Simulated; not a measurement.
# Optical spectrum of ZrS2 (model structure), level by level

Settings are changed, step by step, from a base run on ZrS2 (model structure). The structure is a model built here, which may or may not match a known phase.

Program: an electronic-structure code. Level of theory: DFT, PBE, plane-wave PAW, default files, scalar-relativistic, independent-particle optical response without local fields. Results are calculated unless marked as measured.

**1. The structure**

The cell holds 3 atoms: 1 Zr and 2 S. Its edges and angles: a = 3.536 Å, b = 3.536 Å, c = 29.703 Å, α = 90.0°, β = 90.0°, γ = 120.0°. All Ti replaced by Zr in a single layer of TiS2. Vacuum lies along c. The height across the vacuum is the one that the program set for its solve, not the one typed.

**2. Relaxation**

Spectra hang on bond lengths, so the cell is first brought to its minimum.

This step: DFT, PBE, plane-wave PAW, default files, scalar-relativistic, relaxation.

The input, input.yaml:

```yaml
crystal:
  lattice:
    - [3.53649189, 0.0, 0.0]
    - [-1.76824595, 3.06269182, 0.0]
    - [0.0, 0.0, 18.8475]
  atoms:
    - { symbol: Zr, position: [0.0, 0.0, 0.5] }
    - { symbol: S, position: [0.33333333, 0.66666667, 0.42170327] }
    - { symbol: S, position: [0.66666667, 0.33333333, 0.57829673] }
  periodic: [true, true, false]
kpoints:
  mp_grid: { grid: [9, 9, 1] }
scf:
  occupations: { method: fermi_dirac, width: 0.05 }
hamiltonian:
  xc: pbe
  pseudopotentials: { kind: paw }
output:
  forces: true
  stress: true
relax:
  f_tol: 0.02
  max_steps: 50
  cell: {}
```

On the command line:

```
> dft run input.yaml --threads 4 --pin off --max-ram 8192MiB --backend cpu --events-out ev --progress --plain --runs-dir out
```

Numbers of over 12 decimals in the logs are rounded to 6 here.

Output:

```text
[...]
F+E_penalty+E_count = -5992.64486199 eV   max|allowed force component| = 1.618e-3 eV/Å   (the final SCF, on the basis selected at the relaxed cell)
  cell:  # Å, volume = 349.4781 Å³
    - [3.685921, 3.0087269340080127e-9, 0]
    - [-1.842961, 3.192101, 0]
    - [0, 0, 29.702790]
  atoms:
    - { symbol: Zr, position: [0, 0, 0.317268] }
    - { symbol: S, position: [0.333333, 0.666667, 0.268523] }
    - { symbol: S, position: [0.666667, 0.333333, 0.366013] }
[key lines of the parts left out:]
SCF converged after 7 iterations
Free energy (F): -5992.644862 eV
Fermi energy:    -5.886145 eV
P = ½ c Tr σ = -0.0127 N/m
```

Elapsed: 3.7 s, on 4 threads of Intel Xeon 6975P-C (Granite Rapids), shared host; peak memory 0.64 GiB; 12 s of CPU time.

With the open boundary the program solves in a cell lengthened to 29.7 Å along the normal; volumes below are of that cell.

Relaxation path:

```
step  energy less that of the first step (eV)  largest force component (eV/Å)  volume (Å³)
   1                                   0.0000                          0.5146       321.72
   2                                  -0.1348                          0.1668       349.31
   3                                  -0.1358                          0.1086       351.16
   4                                  -0.1373                          0.0010       349.48
  5*                                  -0.1382                          0.0016       349.48
```

Relaxation steps marked * repeat the geometry before them on a plane-wave basis chosen anew for their cell, so energy and pressure can jump there.

Forces are held to the 12 operations that the run works with; a distortion that breaks them can't arise in this run.

```
cell as run  before  after  change
      a (Å)   3.536  3.686  +4.2 %
      b (Å)   3.536  3.686  +4.2 %
```

The atoms that moved most (Å, along periodic axes as changes of fractional coordinates times the final cell, across vacuum about the mean position):

```
atom     dx     dy      dz  length
  S3  0.000  0.000  -0.028   0.028
  S2  0.000  0.000   0.028   0.028
```

Final coordinates:

```cif
data_structure
_symmetry_space_group_name_H-M 'P 1'
_symmetry_Int_Tables_number 1
_cell_length_a 3.6859
_cell_length_b 3.6859
_cell_length_c 29.7028
_cell_angle_alpha 90.000
_cell_angle_beta 90.000
_cell_angle_gamma 120.000
_cell_volume 349.48
loop_
_atom_site_label
_atom_site_type_symbol
_atom_site_fract_x
_atom_site_fract_y
_atom_site_fract_z
_atom_site_occupancy
Zr1 Zr 0.00000 0.00000 0.31727 1
S2 S 0.33333 0.66667 0.26852 1
S3 S 0.66667 0.33333 0.36601 1
```

The relaxation ends with a largest force component of 0.0016 eV/Å.

**3. Spectrum**

The spectrum is a sum over vertical transitions between filled and empty bands at the fixed density, so many empty bands are needed.

This step: DFT, PBE, plane-wave PAW, default files, scalar-relativistic, independent-particle optical response without local fields.

The input, input.yaml:

```yaml
crystal:
  lattice:
    - [3.6859212723, 3.0e-09, 0.0]
    - [-1.8429606388, 3.1921014567, 0.0]
    - [0.0, 0.0, 17.9]
  atoms:
    - { symbol: Zr, position: [0.0, 0.0, 0.5] }
    - { symbol: S, position: [0.3333333333, 0.6666666667, 0.4191141552] }
    - { symbol: S, position: [0.6666666667, 0.3333333333, 0.5808858448] }
kpoints:
  mp_grid: { grid: [8, 8, 1] }
scf:
  occupations: { method: fixed }
hamiltonian:
  xc: pbe
  pseudopotentials: { kind: paw }
output:
  optics:
    e_range: [0, 10]
    de: 0.05
    sigma: 0.05
    nscf_kmesh: { grid: [15, 15, 1] }
    bands: { spectra_wanted_up_to: 10 }
```

Output:

```text
[...]
Crystal: 3 atoms, lattice volume = 210.608 Å³
Basis set: ecut = 420 eV, 4115 PW (Γ)
Bands: 16, of which v1, the nominal top of the filled ones, is band 12 counted from 1 (11 counted from 0)
[...]
k-points: 10 of 64
[...]
SCF 1 converged in 9 iterations: F = -5992.644051 eV  dr2 = 6.49e-13
[...]
SCF converged after 9 iterations
Free energy (F): -5992.644051 eV
[...]
Fermi energy:    -2.138666 eV
[...]
(head of the table of spectra)
# eps_inf(xx yy zz) = 4.465321 4.465321 2.930042
# eps_inf_bands = all
# eps_inf_summed_bands(xx yy zz) = 4.437343 4.437343 2.899466
# eps_inf_completed(xx yy zz) = 4.465321 4.465321 2.930042
# k_sum = mesh_cells
# eps2_relative_error = 0.0010
# eps_inf_relative_error = 0.0041
# f_sum_n_eff(xx yy zz) = 18.472867 18.472867 18.379499 of n_electrons = 24.000000
# f_sum_n_eff_momentum_only(xx yy zz) = 20.472437 20.472437 20.471867
# n_bands = 33
# n_bands_set_by = photon_energy
# valid_up_to_ev = 13.675797
# evaluated_top_ev = 64.150000
# all_electron_strengths = true
# band_completion = completed
# lanczos_steps = 10
# wanted_up_to_ev = 10.000000
# change_inside_cells = 0.0012 (estimated)
```

Run time: 7 s. Hardware: 4 threads; peak memory 0.84 GiB.

Read-outs, printed or worked out from the files:

```
static polarisability along x                         : 4.936 Å
onset (0.5 % absorbance, or the direct gap if higher) : 1.691 eV
strongest absorbance peak                             : 2.368 eV
peak absorbance                                       : 20.07 %
least direct gap on the mesh                          : 1.691 eV
bands summed                                          : 33
spectra valid up to                                   : 13.68 eV
program's estimate of the k-sum error in Im epsilon   : 0.1 %
electrons in the f-sum                                : 18.47
```

The absorbance of the free sheet, E ∥ x or y has structure finer than the step of the table below, so its rows give means over 0.25 eV, whole bins alone (the curve runs from 0 to 10 eV). Peaks (eV: height): 2.350: 19.9, 4.150: 10.3, 5.050: 16.2, 5.700: 18.4, 6.250: 16.2, 7.550: 8.69, 9.050: 13.7.

Absorbance of the free sheet, E ∥ x or y against photon energy; means over each step:

```
photon energy (eV)  absorbance of the free sheet, E ∥ x or y (%)
              1.25                                             0
              1.50                                        0.0253
              1.75                                          2.72
              2.00                                          5.47
              2.25                                          15.1
              2.50                                          13.3
              2.75                                          7.33
              3.00                                          4.67
              3.25                                          3.18
              3.50                                          2.50
              3.75                                          3.16
              4.00                                          6.30
              4.25                                          8.24
              4.50                                          8.14
              4.75                                          8.40
              5.00                                          15.0
              5.25                                          15.1
              5.50                                          17.6
              5.75                                          16.3
              6.00                                          14.5
              6.25                                          15.5
              6.50                                          12.7
              6.75                                          8.24
              7.00                                          7.21
              7.25                                          5.73
              7.50                                          7.26
              7.75                                          5.81
              8.00                                          5.25
              8.25                                          7.37
              8.50                                          6.18
              8.75                                          7.81
              9.00                                          11.7
              9.25                                          8.65
              9.50                                          9.01
              9.75                                          8.27
```

**4. Functional PBEsol**

The cell stays as it is, so only the potential changes with the functional.

This step: DFT, PBEsol, plane-wave PAW, default files, scalar-relativistic, independent-particle optical response without local fields.

Changes to input.yaml since step 3:

```diff
@@ -14,3 +14,3 @@
 hamiltonian:
-  xc: pbe
+  xc: pbesol
   pseudopotentials: { kind: paw }
```

Output:

```text
[...]
Crystal: 3 atoms, lattice volume = 210.608 Å³
Basis set: ecut = 420 eV, 4115 PW (Γ)
Bands: 16, of which v1, the nominal top of the filled ones, is band 12 counted from 1 (11 counted from 0)
[...]
k-points: 10 of 64
[...]
SCF 1 converged in 9 iterations: F = -5903.091865 eV  dr2 = 5.81e-12
[...]
SCF converged after 9 iterations
Free energy (F): -5903.091865 eV
[...]
Fermi energy:    -2.154965 eV
[...]
(head of the table of spectra)
# eps_inf(xx yy zz) = 4.627251 4.627251 2.958555
# eps_inf_bands = all
# eps_inf_summed_bands(xx yy zz) = 4.599984 4.599984 2.928578
# eps_inf_completed(xx yy zz) = 4.627251 4.627251 2.958555
# k_sum = mesh_cells
# eps2_relative_error = 0.0010
# eps_inf_relative_error = 0.0041
# f_sum_n_eff(xx yy zz) = 18.513219 18.513219 18.417261 of n_electrons = 24.000000
# f_sum_n_eff_momentum_only(xx yy zz) = 20.544549 20.544549 20.547574
# n_bands = 33
# n_bands_set_by = photon_energy
# valid_up_to_ev = 13.646469
# evaluated_top_ev = 64.000000
# all_electron_strengths = true
# band_completion = completed
# lanczos_steps = 10
# wanted_up_to_ev = 10.000000
# change_inside_cells = 0.0011 (estimated)
```

Wall time 7.8 s (4 threads); peak memory 0.87 GiB; 28 s of CPU time.

Read-outs, printed or worked out from the files:

| Quantity | Value |
| --- | --- |
| static polarisability along x | 5.167 Å |
| onset (0.5 % absorbance, or the direct gap if higher) | 1.630 eV |
| strongest absorbance peak | 2.315 eV |
| peak absorbance | 20.37 % |
| least direct gap on the mesh | 1.630 eV |
| spectra valid up to | 13.65 eV |
| electrons in the f-sum | 18.51 |

The absorbance of the free sheet has structure finer than the step of the table below, so its rows give means over 0.25 eV, whole bins alone (the curve runs from 0 to 10 eV). Peaks (eV: height): base run 2.350: 19.9, 4.150: 10.3, 5.050: 16.2, 5.700: 18.4, 6.250: 16.2, 7.550: 8.69, 9.050: 13.7; functional PBEsol 2.300: 20.2, 4.100: 10.9, 5.600: 18.3, 7.550: 9.08, 8.300: 8.39, 9.100: 13.8.

The runs together. The absorbance of the free sheet by photon energy; means over each step:

```
photon energy (eV)  base run (%)  functional PBEsol (%)
              1.25             0                      0
              1.50        0.0253                  0.244
              1.75          2.72                   3.50
              2.00          5.47                   7.19
              2.25          15.1                   16.9
              2.50          13.3                   11.5
              2.75          7.33                   6.78
              3.00          4.67                   4.36
              3.25          3.18                   3.02
              3.50          2.50                   2.54
              3.75          3.16                   3.42
              4.00          6.30                   7.28
              4.25          8.24                   7.79
              4.50          8.14                   8.27
              4.75          8.40                   9.12
              5.00          15.0                   14.9
              5.25          15.1                   14.9
              5.50          17.6                   17.5
              5.75          16.3                   16.3
              6.00          14.5                   14.5
              6.25          15.5                   15.4
              6.50          12.7                   12.8
              6.75          8.24                   8.46
              7.00          7.21                   7.25
              7.25          5.73                   5.96
              7.50          7.26                   7.53
              7.75          5.81                   5.77
              8.00          5.25                   5.99
              8.25          7.37                   7.63
              8.50          6.18                   6.35
              8.75          7.81                   8.74
              9.00          11.7                   11.5
              9.25          8.65                   9.47
              9.50          9.01                   8.81
              9.75          8.27                   8.28
```

The static polarisability goes from 4.94 to 5.17 Å, the least direct gap goes from 1.69 to 1.63 eV, the onset goes from 1.69 to 1.63 eV and the strongest peak goes from 2.37 to 2.31 eV, at about the same cost.

**5. Spin-orbit coupling**

Does spin-orbit coupling matter here? It needs spinor wave functions, so it costs several times more.

This step: DFT, PBE, plane-wave PAW, default files, with spin-orbit coupling, independent-particle optical response without local fields.

Changes to input.yaml since step 4:

```diff
@@ -14,4 +14,7 @@
 hamiltonian:
-  xc: pbesol
-  pseudopotentials: { kind: paw }
+  xc: pbe
+  pseudopotentials: { kind: paw_fr }
+magnetization:
+  noncollinear: true
+  spin_orbit: true
 output:
```

Output:

```text
[...]
Crystal: 3 atoms, lattice volume = 210.608 Å³
Basis set: ecut = 420 eV, 4115 PW (Γ)
Bands: 32, of which v1, the nominal top of the filled ones, is band 24 counted from 1 (23 counted from 0)
[...]
k-points: 10 of 64
[...]
SCF 1 converged in 11 iterations: F = -5993.510688 eV  dr2 = 6.53e-13
[...]
SCF converged after 11 iterations
Magnetization: |M| = 0.0000 μB,  M = (+0.0000, +0.0000, +0.0000) μB
[...]
Free energy (F): -5993.510688 eV
[...]
Fermi energy:    -2.096324 eV
[...]
(head of the table of spectra)
# eps_inf(xx yy zz) = 4.465855 4.465855 2.929513
# eps_inf_bands = all
# eps_inf_summed_bands(xx yy zz) = 4.436030 4.436030 2.896365
# eps_inf_completed(xx yy zz) = 4.465855 4.465855 2.929513
# k_sum = mesh_cells
# eps2_relative_error = 0.0011
# eps_inf_relative_error = 0.0041
# f_sum_n_eff(xx yy zz) = 18.399701 18.399701 18.275269 of n_electrons = 24.000000
# f_sum_n_eff_momentum_only(xx yy zz) = 20.366359 20.366359 20.321152
# n_bands = 65
# n_bands_set_by = photon_energy
# valid_up_to_ev = 13.656926
# evaluated_top_ev = 64.100000
# all_electron_strengths = true
# band_completion = completed
# lanczos_steps = 10
# wanted_up_to_ev = 10.000000
# change_inside_cells = 0.0012 (estimated)
```

It took 61 s on 4 threads; peak memory 1.6 GiB; 3.2 min of CPU time.

Read-outs, printed or worked out from the files:

| Quantity | Value |
| --- | --- |
| static polarisability along x | 4.937 Å |
| onset (0.5 % absorbance, or the direct gap if higher) | 1.647 eV |
| strongest absorbance peak | 2.373 eV |
| peak absorbance | 20.33 % |
| least direct gap on the mesh | 1.647 eV |
| bands summed | 65 |
| spectra valid up to | 13.66 eV |
| program's estimate of the k-sum error in Im epsilon | 0.11 % |
| electrons in the f-sum | 18.40 |

The absorbance of the free sheet has structure finer than the step of the table below, so its rows give means over 0.25 eV, whole bins alone (the curve runs from 0 to 10 eV). Peaks (eV: height): base run 2.350: 19.9, 4.150: 10.3, 5.050: 16.2, 5.700: 18.4, 6.250: 16.2, 7.550: 8.69, 9.050: 13.7; spin-orbit coupling 2.350: 19.9, 4.150: 10.3, 4.600: 9.58, 5.700: 18.4, 7.550: 8.76, 9.050: 13.9.

The runs together. Table of absorbance of the free sheet by photon energy; means over each step:

```
photon energy (eV)  base run (%)  spin-orbit coupling (%)
              1.25             0                        0
              1.50        0.0253                   0.0730
              1.75          2.72                     2.69
              2.00          5.47                     5.84
              2.25          15.1                     14.5
              2.50          13.3                     13.6
              2.75          7.33                     7.35
              3.00          4.67                     4.70
              3.25          3.18                     3.19
              3.50          2.50                     2.53
              3.75          3.16                     3.17
              4.00          6.30                     6.31
              4.25          8.24                     8.17
              4.50          8.14                     8.16
              4.75          8.40                     8.37
              5.00          15.0                     14.9
              5.25          15.1                     15.1
              5.50          17.6                     17.4
              5.75          16.3                     16.4
              6.00          14.5                     14.6
              6.25          15.5                     15.4
              6.50          12.7                     12.6
              6.75          8.24                     8.44
              7.00          7.21                     7.23
              7.25          5.73                     5.77
              7.50          7.26                     7.26
              7.75          5.81                     5.82
              8.00          5.25                     5.36
              8.25          7.37                     7.26
              8.50          6.18                     6.22
              8.75          7.81                     7.81
              9.00          11.7                     11.7
              9.25          8.65                     8.65
              9.50          9.01                     9.01
              9.75          8.27                     8.28
```

The static polarisability stays at 4.94 Å, the least direct gap goes from 1.69 to 1.65 eV, the onset goes from 1.69 to 1.65 eV and the strongest peak stays at 2.37 eV, at 8.8 times the base run's time.

**6. Another setting tried**

In this try the input is made faulty on purpose, to show what that does.

This step: DFT, PBE, plane-wave PAW, default files, scalar-relativistic, independent-particle optical response without local fields.

Changes to input.yaml since step 5:

```diff
@@ -13,11 +13,9 @@
   occupations: { method: fixed }
+  max_iter: 60
 hamiltonian:
   xc: pbe
-  pseudopotentials: { kind: paw_fr }
-magnetization:
-  noncollinear: true
-  spin_orbit: true
+  pseudopotentials: { kind: paw }
 output:
   optics:
-    e_range: [0, 10]
+    e_range: [-5, 10]
     de: 0.05
```

Output:

```text
Error: invalid value for `output.optics.e_range`: [-5, 10] eV must have 0 ≤ e_min (photon energies)
```

Elapsed: 0.06 s, on 4 threads; peak memory 0.09 GiB.

The run ended with an error.

The program's message: “Error: invalid value for `output.optics.e_range`: [-5, 10] eV must have 0 ≤ e_min (photon energies)”

The change that led to it: output.optics.e_range = [-5, 10].

The base run's input doesn't have this fault.

(Continued in part 2 of 2.)

[Logs are printed without paths, hosts, clocks, repeated set-up lines and the standing remarks that a program may print on its own settings, such as how far it seeks lower states.]

[Hosts, paths, dates, database ids (printed as entryN), source tags and the programs' standing remarks are cut or masked in the printed files.]
